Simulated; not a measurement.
# The vacancy V_F in KAsF6 (R-3) at charge +1, part 2 of 2

Wanted: the geometry of V_F at charge +1 in KAsF6 (R-3), and the states that it brings. We take a cell of 64 host atoms with 1 F taken out.

Plane-wave PAW DFT, PBEsol; relaxation and single points of a defect supercell at fixed charge in a uniform background.

So far: The structure; Relaxation, PBEsol.

## (3) Single point on the relaxed structure

Level of this step: plane-wave PAW DFT, PBEsol; single point of a charged defect supercell on the structure relaxed with PBEsol.

The relaxed structure is kept and the sampling changed to a 2×2×2 shifted mesh. This run also reports how far each state near the gap is spread.

The sampling is now a 2×2×2 shifted mesh.

qp1.point/input.yaml reads:

```yaml
crystal:
  checkpoint: "../qp1.relax.run"
  host: checkpoint
total_charge: 1
basis:
  ecutwfc: 420
  xc_grid: 2
hamiltonian:
  xc: pbesol
kpoints:
  mp_grid: { grid: [2, 2, 2], shift: [0.5, 0.5, 0.5] }
scf:
  occupations: { method: fermi_dirac, width: 0.01 }
  max_iter: 60
output:
  forces: true
  eigenvalues: true
  charged_corrections:
    epsilon: [1.98, 1.98, 2.03]
    static_epsilon: [8.0, 8.0, 5.61]
    defect_position: [0.388024, 0.361206, 0.537793]
  eigenstates: { localisation: true }
  populations: true
  band_densities: [{ bands: [v1, v1] }, { bands: [c1, c1] }]
  write_density: true
  write_potential: true
  volumetric_format: npy
checkpoint:
  read: "../qp1.relax.run"
  write: "../qp1.point.run"
  compress: false
  write_wavefunctions: false
  write_every: 100000
```

Launch:

```bash
dft run input.yaml --threads 4 --pin off --max-ram 7536MiB --backend cpu --events-out ev --progress --plain --runs-dir out
```

Numbers of over 12 decimals in the logs are rounded to 6 here.

Log:

```text
[...]
crystal.checkpoint: the structure is that of <dir>, a `relax` run, at its step 19: its result, under pbesol at a charge of 1 e; 63 atoms read, 0 with a starting moment; crystal.structure_sha256 for this input is
[...]
Crystal: 63 atoms, lattice volume = 929.417 Å³
Basis set: ecut = 420 eV, 18215 PW (Γ), exchange–correlation on 144×144×144 points (8 copies of the dense FFT grid, shifted against one another)
Bands: 323, of which v1, the nominal top of the filled ones, is band 260 counted from 1 (259 counted from 0)
Symmetry: 1 space group operations
[...]
k-points: 4 of 8 (time reversal used)
[...]
Stability of the state it starts from, as read at its close in the unpolarized treatment: not read negative (Ritz values of 1 − χ₀K, real part plus size of imaginary part, from 1.0 to 1.2, by its mixing steps under no symmetry)
[...]
iter 1 solved again at ethr=2.10e-7 eV; its pass at ethr=3.10e-3 eV (dr2=1.09e-3 eV) is discarded
SCF iter   1: F=—  HF=-88278.962848 eV  |F-HF|=—  |Δ(HF+E_count)|=         —  Δρ=1.62e-5  dr2=2.84e-7  ethr=2.10e-7  ⟨swp⟩=10.2  Hψ=8915  notcnv=0  defer=4
eigensolver tolerance schedule: the retry pair's looser diagonalisation over-reported the residual by 3843.19 of it (diagonalisation noise at 0.35 of the residual, at the tolerance the schedule requests for it); [...]
[...]
SCF iter   2: F=—  HF=-88278.963496 eV  |F-HF|=—  |Δ(HF+E_count)|=   6.49e-4  Δρ=8.09e-6  dr2=7.30e-8  ethr=1.92e-11  ⟨swp⟩=11.5  Hψ=10398  notcnv=0
SCF iter   3: F=-88278.963497 eV  HF=-88278.963497 eV  |F-HF|=2.05e-8  |Δ(HF+E_count)|=   7.14e-7  Δρ=2.08e-6  dr2=1.17e-8  ethr=1.40e-11  ⟨swp⟩=5.0  Hψ=6992  notcnv=0
SCF 1 converged in 3 iterations: F = -88278.963497 eV  dr2 = 1.17e-8
[...]
SCF converged after 3 iterations
Free energy (F): -88278.963497 eV
[...]
Internal energy: -88278.963497 eV  (E = F + TS)
E sigma→0 (E₀):  -88278.963497 eV
Fermi energy:    2.527325 eV
[...]
--- Forces (eV/Å), atoms counted from 1 ---
  atom   1  K     -0.00092629    -0.00095381    -0.00021913
  atom   2  As     0.00252100     0.00272251    -0.00164527
  [... 1 atom left out ...]
  atom   4  F      0.00070027    -0.00017775    -0.00029818
  [... 4 atoms left out ...]
  atom   9  K      0.00002025     0.00008598    -0.00061099
  [... 1 atom left out ...]
  atom  11  F      0.00155949     0.00038262    -0.00001231
  [... 3 atoms left out ...]
  atom  15  F     -0.00074765    -0.00063994     0.00065401
  [... 6 atoms left out ...]
  atom  22  F      0.00050761    -0.00030789    -0.00022065
  [... 8 atoms left out ...]
  atom  31  F      0.00102530     0.00167402    -0.00033205
  [... 4 atoms left out ...]
  atom  36  F     -0.00367159     0.00246768     0.00383828
  [... 5 atoms left out ...]
  atom  42  F     -0.00034173    -0.00065510    -0.00073898
  [... 14 atoms left out ...]
  atom  57  As     0.00190742    -0.00234724    -0.00132357
  [... 6 atoms left out ...]
  max |Σ_I F_I| component: 1.09e-5 eV/Å
[...]
F Makov-Payne    = n/a  (the rows are of the electrons' constant alone; dft place-levels tells what screens the charge)
[...]
--- Band table (eV) ---
[...]
[... further k-points left out ...]
--- Löwdin populations: 63 sites ---
  site symbol       q [e]
     0      K      8.1673
     1     As     12.7686
  [... 1 atom left out ...]
     3      F      7.4558
  [... 4 atoms left out ...]
     8      K      8.1651
  [... 1 atom left out ...]
    10      F      7.4593
  [... 3 atoms left out ...]
    14      F      7.4529
  [... 6 atoms left out ...]
    21      F      7.3956
  [... 8 atoms left out ...]
    30      F      7.3620
  [... 4 atoms left out ...]
    35      F      7.3681
  [... 5 atoms left out ...]
    41      F      7.4035
  [... 14 atoms left out ...]
    56     As     12.7237
  [... 6 atoms left out ...]
  spilling = 0.004944 (of n_electrons = 520.000000)
--- Band densities, each state counted as filled ---
  window                                       electrons  max residual (eV)  cut levels
  bands: [v1, v1]                               2.000000             1.9e-9           0
  bands: [c1, c1]                               2.000000             1.5e-5           0
```

The job ended after 86 s (4 threads of Arm Neoverse V2, shared host; peak memory 4.9 GiB).

In the SCF lines HF is the Harris–Foulkes energy and dr2 the Hartree energy of the density residual, in eV; the loop may stop once dr2 is under the threshold and the program's other checks hold. Hψ counts applications of the Hamiltonian.

Under PBEsol at a 2×2×2 shifted mesh the largest force component on this structure is 0.01 eV/Å.

From eigenstates.tsv, first k-point; energies on the run's zero. The participation number counts the atoms that a state is spread over, of 63; bands count from 0.

| spin | band | energy (eV) | occupation | participation | largest share on | share |
| --- | --- | --- | --- | --- | --- | --- |
| both | 254 | 0.350 | 2.00 | 24.6 | F23 | 0.08 |
| both | 255 | 0.359 | 2.00 | 21.6 | F45 | 0.07 |
| both | 256 | 0.377 | 2.00 | 28.6 | F19 | 0.07 |
| both | 257 | 0.439 | 2.00 | 23.7 | F62 | 0.08 |
| both | 258 | 0.445 | 2.00 | 23.3 | F4 | 0.06 |
| both | 259 | 0.504 | 2.00 | 31.6 | F8 | 0.06 |
| both | 260 | 4.558 | 0.00 | 5.6 | As57 | 0.30 |
| both | 261 | 6.258 | 0.00 | 25.0 | As2 | 0.13 |
| both | 262 | 6.512 | 0.00 | 19.9 | As2 | 0.15 |
| both | 263 | 6.550 | 0.00 | 24.2 | As49 | 0.12 |
| both | 264 | 6.559 | 0.00 | 25.0 | As41 | 0.10 |

Under PBEsol at the first k-point of a 2×2×2 shifted mesh, the highest filled state is spread over 32 of 63 atoms, and the lowest empty one, 4.05 eV above it, is spread over 6 of 63 atoms.

Valence electrons by atom (Löwdin), nearest atoms first, with the excess over far atoms of the same element, which can also hold differences between inequivalent host sites (the log counts sites from 0):

```csv
atom,distance from the centre (Å),electrons,excess
F36,1.28,7.368,-0.086
As57,1.95,12.724,-0.044
F31,2.36,7.362,-0.092
F22,2.51,7.396,-0.059
F42,2.65,7.404,-0.051
F11,2.86,7.459,0.005
F15,2.91,7.453,-0.001
K1,3.09,8.167,-0.002
```

Smooth density of the highest filled band in the ab plane at fractional z = 0.538, through the centre, with atoms of As and F within 0.45 Å of it.

Values in units of 1e-2 Å⁻³, 13 rows by 16 columns, each cell a mean:
```
0.0 0.0 0.7 0.3 0.0 0.2 0.4 0.0 0.0 0.1 1.6 0.6 0.0 0.3 0.6 0.0
0.1 0.0 0.1 0.0 0.1 2.1 6.2 1.8 0.1 0.0 0.2 0.1 0.1 3.1 8.6 2.2
0.1 0.0 0.0 0.0 0.0 0.2 1.5 0.9 0.0 0.0 0.0 0.0 0.0 0.2 2.6 1.2
0.0 0.1 0.0 0.0 0.0 0.0 0.0 0.0 0.0 0.0 0.0 0.0 0.0 0.0 0.0 0.0
0.0 0.1 0.0 0.0 0.0 0.0 0.0 0.0 0.0 0.0 0.0 0.0 0.0 0.0 0.0 0.1
0.0 0.0 0.0 0.0 0.0 0.0 0.0 0.0 0.0 0.0 0.0 0.0 0.0 0.0 0.0 0.0
0.0 0.1 0.4 0.1 0.0 0.0 0.0 0.0 0.0 0.0 0.0 0.0 0.0 0.0 0.0 0.0
0.0 0.0 0.3 0.1 0.0 0.0 0.0 0.0 0.0 0.0 0.0 0.0 0.1 1.5 1.8 0.1
0.0 0.0 0.0 0.0 0.0 0.0 0.0 0.0 0.0 0.0 0.0 0.0 0.1 1.2 5.0 0.9
0.0 0.0 0.0 0.0 0.0 0.0 0.0 0.0 0.0 0.0 0.0 0.0 0.0 0.0 0.3 0.1
0.0 0.2 0.1 0.1 0.0 0.0 0.1 0.1 0.0 0.2 0.1 0.0 0.0 0.0 0.0 0.0
0.0 0.0 0.1 0.1 0.0 0.0 0.1 0.3 0.0 0.0 0.0 0.0 0.0 0.0 0.0 0.1
0.0 0.0 0.1 0.1 0.0 0.0 0.0 0.0 0.0 0.0 0.3 0.2 0.0 0.0 0.0 0.0
```
Columns run along a (9.9 Å), rows up along b (9.9 Å). Atoms in or near the plane, at fractional coordinates: As at (0.01, 0.00), As at (0.00, 0.50), F at (0.40, 0.86), As at (0.51, 0.00), F at (0.89, 0.36), As at (0.50, 0.53), F at (0.90, 0.86).

Smooth density of the lowest empty band in the ab plane at fractional z = 0.538, through the centre, with atoms of As and F within 0.45 Å of it.

Ten even steps from '_' (0.00 Å⁻³) to '@' (0.24 Å⁻³), each cell a mean:
```
________________________________________________________
________________________________________________________
________________________________________________________
________________________________________________________
________________________________________________________
________________________________________________________
________________________________________________________
________________________________________________________
__________________________::==--..______________________
________________________..++@@%%--______________________
________________________==++--##==______________________
______________________--%%%%==**::______________________
____________________..--##@@##--________________________
______________________..::::..__________________________
________________________________________________________
________________________________________________________
________________________________________________________
________________________________________________________
________________________________________________________
________________________________________________________
________________________________________________________
________________________________________________________
________________________________________________________
________________________________________________________
```
Columns run along a (9.9 Å), rows up along b (9.9 Å). Atoms in or near the plane, at fractional coordinates: As at (0.01, 0.00), As at (0.00, 0.50), F at (0.40, 0.86), As at (0.51, 0.00), F at (0.89, 0.36), As at (0.50, 0.53), F at (0.90, 0.86).

Electrostatic potential energy in the ab plane at fractional z = 0.538, through the centre, with atoms of As and F within 0.45 Å of it. With pseudopotentials it is smooth inside the atoms' cores, unlike the true potential.

Ten even steps from '_' (-23 eV) to '@' (10 eV), each cell a mean:
```
++--::++**@@@@@@@@@@%%##--::==::::==++@@@@@@@@@@%%**::--
::--****##@@@@@@@@@@**--------==******@@@@@@@@@@**--::::
##%%%%@@@@@@@@@@@@##______==##%%%%@@@@@@@@@@@@**______++
@@@@@@@@@@@@@@@@@@++______**@@@@@@@@@@@@@@@@@@==______##
@@@@@@@@@@@@@@@@@@%%--::**@@@@@@@@@@@@@@@@@@@@##--::**@@
@@@@@@@@@@@@@@@@@@@@@@@@@@@@@@@@@@@@@@@@@@@@@@@@@@@@@@@@
@@@@@@@@@@@@@@@@@@@@@@@@@@@@@@@@@@@@@@@@@@@@@@@@@@@@@@@@
@@@@@@%%@@@@@@@@@@@@@@@@%%%%####%%%%@@@@@@@@@@@@@@@@@@@@
%%%%%%##%%@@@@@@@@@@@@%%##++==++**##%%@@@@@@@@@@@@@@@@%%
====**##%%@@@@@@@@@@%%##==..::..--**%%@@@@@@@@@@@@%%##++
--::--##%%@@@@@@@@@@##++..++%%==..**%%@@@@@@@@@@%%##--::
@@++::**%%@@@@@@@@@@##==..++##--::++##@@@@@@@@@@%%++::**
**::--==++@@@@@@@@%%%%**::....::++##%%@@@@@@@@@@%%++::==
::==++--++@@@@@@@@@@%%##**++++**%%%%@@@@@@@@@@%%++::::::
##%%%%%%@@@@@@@@@@@@@@%%%%##%%%%@@@@@@@@@@@@@@==______**
@@@@@@@@@@@@@@@@@@@@@@@@%%%%%%@@@@@@@@@@@@@@@@::____..%%
@@@@@@@@@@@@@@@@@@@@@@@@@@@@@@@@@@@@@@@@@@@@@@**::--##@@
@@@@@@@@@@@@@@@@@@@@@@@@@@@@@@@@@@@@@@@@@@@@@@@@@@@@@@@@
@@@@@@@@@@@@@@@@@@@@@@@@@@@@@@@@@@@@@@@@@@@@@@@@@@@@@@@@
@@@@@@%%%%@@@@@@@@@@@@@@@@@@@@@@@@%%%%@@@@@@@@@@@@@@@@@@
%%%%##**##@@@@@@@@@@@@@@@@%%%%##%%%%%%@@@@@@@@@@@@@@@@%%
----++##%%@@@@@@@@@@@@%%##++----++##%%@@@@@@@@@@@@%%##++
--::::**%%@@@@@@@@@@@@%%==::--::::**%%@@@@@@@@@@@@##==::
@@**::++%%@@@@@@@@@@%%##::--%%++::++%%@@@@@@@@@@%%**::==
```
Columns run along a (9.9 Å; values clipped at the 3rd and 97th percentile), rows up along b (9.9 Å). Atoms in or near the plane, at fractional coordinates: As at (0.01, 0.00), As at (0.00, 0.50), F at (0.40, 0.86), As at (0.51, 0.00), F at (0.89, 0.36), As at (0.50, 0.53), F at (0.90, 0.86).

## (4) A faulty input

The same state is set up once more, with less care.

The cell differs from the one that the last finished run ended in (a 9.871 → 7.897 Å, b 9.871 → 7.897 Å, c 9.871 → 7.897 Å).

qp1.try0/input.yaml reads:

```yaml
crystal:
  lattice:
    - [5.96763717, 3.44541693, 3.85731718]
    - [-5.96763717, 3.44541693, 3.85731718]
    - [0.0, -6.89083386, 3.85731718]
  atoms:
    - { symbol: K, position: [0.23584681, 0.24596646, 0.2390062] }
    - { symbol: As, position: [0.00505148, 0.0035214, 0.00141432] }
[... 1 atom line left out ...]
    - { symbol: F, position: [0.11742943, 0.14038057, 0.46393393] }
[... 2 atom lines left out ...]
    - { symbol: F, position: [0.36722198, 0.03817877, 0.38295816] }
[... 1 atom line left out ...]
    - { symbol: K, position: [0.24268007, 0.24120802, 0.76515661] }
[... 1 atom line left out ...]
    - { symbol: F, position: [0.13974905, 0.45312805, 0.60363846] }
[... 3 atom lines left out ...]
    - { symbol: F, position: [0.46717594, 0.11294756, 0.63237682] }
[... 6 atom lines left out ...]
    - { symbol: F, position: [0.35401006, 0.53926972, 0.38437281] }
[... 8 atom lines left out ...]
    - { symbol: F, position: [0.42483786, 0.59839681, 0.63567814] }
[... 4 atom lines left out ...]
    - { symbol: F, position: [0.46917183, 0.35497222, 0.44722568] }
[... 5 atom lines left out ...]
    - { symbol: F, position: [0.63878836, 0.51142212, 0.61784587] }
[... 1 atom line left out ...]
    - { symbol: F, position: [0.53711782, 0.38729378, 0.86408907] }
[... 12 atom lines left out ...]
    - { symbol: As, position: [0.49662421, 0.5292435, 0.50224357] }
[... 5 atom lines left out ...]
    - { symbol: F, position: [0.96825306, 0.60845671, 0.64390399] }
  host:
    repeats: [2, 2, 2]
    atoms:
      - { symbol: K, position: [0.5, 0.5, 0.5] }
      - { symbol: As, position: [0.0, 0.0, 0.0] }
      # ... 6 more atoms of the perfect host
total_charge: 1
basis:
  ecutwfc: 420
  xc_grid: 2
hamiltonian:
  xc: pbesol
kpoints:
  mp_grid: { grid: [1, 1, 1], shift: [0.25, 0.25, 0.25] }
scf:
  occupations: { method: fixed }
  max_iter: 60
output:
  forces: true
  eigenvalues: true
  charged_corrections:
    epsilon: [1.98, 1.98, 2.03]
    static_epsilon: [8.0, 8.0, 5.61]
    defect_position: [0.388024, 0.361206, 0.537793]
```

Log:

```text
[...]
Crystal: 63 atoms, lattice volume = 475.862 Å³
Basis set: ecut = 420 eV, 9367 PW (Γ), exchange–correlation on 108×108×108 points (8 copies of the dense FFT grid, shifted against one another)
Bands: 323, of which v1, the nominal top of the filled ones, is band 260 counted from 1 (259 counted from 0)
Symmetry: 1 space group operations
[...]
k-points: 1
[...]
SCF iter   1: F=—  HF=-88080.108663 eV  |F-HF|=—  |Δ(HF+E_count)|=         —  Δρ=1.85e-2  dr2=8.45e-1  ethr=1.77e-3  ⟨swp⟩=5.0  Hψ=1180  notcnv=0  defer=61
[...]
SCF iter   3: F=—  HF=-88079.930851 eV  |F-HF|=—  |Δ(HF+E_count)|=   8.68e-3  Δρ=1.93e-3  dr2=1.05e-2  ethr=2.18e-5  ⟨swp⟩=3.0  Hψ=511  notcnv=0  defer=39
automatic band count: iteration 3 solves 301 bands in place of 323: the levels show a gap, and the empty bands left out lie too high to hold charge; the band table lists the bands solved (type scf.n_extra_bands for more)
SCF iter   4: F=—  HF=-88079.934175 eV  |F-HF|=—  |Δ(HF+E_count)|=   3.32e-3  Δρ=4.03e-4  dr2=5.26e-4  ethr=2.01e-6  ⟨swp⟩=3.0  Hψ=526  notcnv=0  defer=39
[...]
SCF iter   8: F=-88079.935475 eV  HF=-88079.935475 eV  |F-HF|=5.53e-8  |Δ(HF+E_count)|=   6.25e-8  Δρ=4.29e-6  dr2=5.39e-8  ethr=1.92e-11  ⟨swp⟩=14.0  Hψ=1799  notcnv=0
SCF 1 converged in 8 iterations: F = -88079.935475 eV  dr2 = 5.39e-8
[...]
SCF converged after 8 iterations
Free energy (F): -88079.935475 eV
[...]
Internal energy: -88079.935475 eV  (E = F + TS)
E sigma→0 (E₀):  -88079.935475 eV
Fermi energy:    9.351296 eV
[...]
--- Forces (eV/Å), atoms counted from 1 ---
  atom   1  K      0.50605761    -0.19208742     2.19140013
  atom   2  As     0.06299994    -0.02333181    -0.12321165
  [... 1 atom left out ...]
  atom   4  F     -3.83871757    23.29470490    17.13752224
  [... 4 atoms left out ...]
  atom   9  K      0.17408653     2.64881407     0.28311749
  [... 1 atom left out ...]
  atom  11  F     23.31441690    -7.71419456    15.72910796
  [... 3 atoms left out ...]
  atom  15  F    -19.46995953   -15.12290023    16.56104013
  [... 6 atoms left out ...]
  atom  22  F    -21.99547914     8.43530372   -23.02277531
  [... 8 atoms left out ...]
  atom  31  F    -21.13494110   -23.49134450    13.02103469
  [... 4 atoms left out ...]
  atom  36  F     21.87713881    -7.93718423   -23.93659740
  [... 5 atoms left out ...]
  atom  42  F     23.64733005    -9.10417881    20.86072740
  [... 14 atoms left out ...]
  atom  57  As     1.29073691    -0.12797995    -1.35523203
  [... 6 atoms left out ...]
  max |Σ_I F_I| component: 5.91e-5 eV/Å
[...]
--- Band table (eV) ---
[...]
```

It took 12 s on 4 threads; peak memory 1.1 GiB; 45 s of CPU time.

The run finished. A setting was moved off its sound value on purpose, so it serves as a test and not as the result.

The fault put into the input: a lattice far too small.

What was changed: crystal.lattice.

From the caveats of place-levels on the PBEsol run of this state at a 2×2×2 shifted mesh, each cut to its opening words:

- charge +1: it parts from the run at its places by a charge that spreads by about 1.8 Å along one vector (1.7 Å or more is wide), by its potential at epsilon [1.98, 1.98, [...]
- charge +1: its alignment with the host at atomic sites is doubtful: the mean over the far sites moves by +0.1827 eV from their farther parts to their nearer, more than [...]
- charge +1: its displacements don't fall off away from the defect: farther atoms stand 0.067 Å off the host's places

## (5) What came out

```json
{"charge": "+1", "total moment": "none, the run has no spin polarisation", "energy gained in the first finished relaxation of this state as set up": "2.41 eV, from the randomly displaced start", "largest displacement from the ideal sites": "1.21 Å", "atoms nearest to the centre": "F 1.28, As 1.95, F 2.36, F 2.51, F 2.65, F 2.86, F 2.91 Å", "highest filled state at the first k-point": "spread over 32 of 63 atoms", "lowest empty state at the first k-point": "4.05 eV above it, spread over 6 of 63 atoms"}
```

In words: At charge +1 the cell relaxes by 2.41 eV from its start (a figure that depends in part on that start) in its first finished relaxation; after the last one (PBEsol) atoms stand up to 1.21 Å from the ideal sites; at the first k-point the highest filled state is spread over 32 of 63 atoms and the lowest empty one lies 4.05 eV above it. place-levels (PBEsol) holds charge +1 at 0 μB, and puts (+1/0) at 2.99 eV above the valence top, with a gap of 5.31 eV. The energy fell by 2.410 eV from the randomly displaced start; against the sites as typed, F36 ends farthest off, by 1.21 Å, once the mean shift is taken out. Against a neutral run at the same places, place-levels reads the difference in charge as wide (1.77 Å where it is widest against the cell, wide from 1.67 Å); the carrier so read can be that of either run. Limits: PBEsol makes the gap too small and tends to spread out bound carriers.

[Logs are printed without paths, hosts, clocks, repeated set-up lines and the standing remarks that a program may print on its own settings, such as how far it seeks lower states.]

[Hosts, paths, dates, database ids (printed as entryN), source tags and the programs' standing remarks are cut or masked in the printed files.]

[A defect's name tells the site on which it was built; relaxed atoms can leave that site.]

[For some hosts the program warned that the k-mesh of the response run may be too coarse for force constants and the static dielectric constant; such warnings are not shown here.]
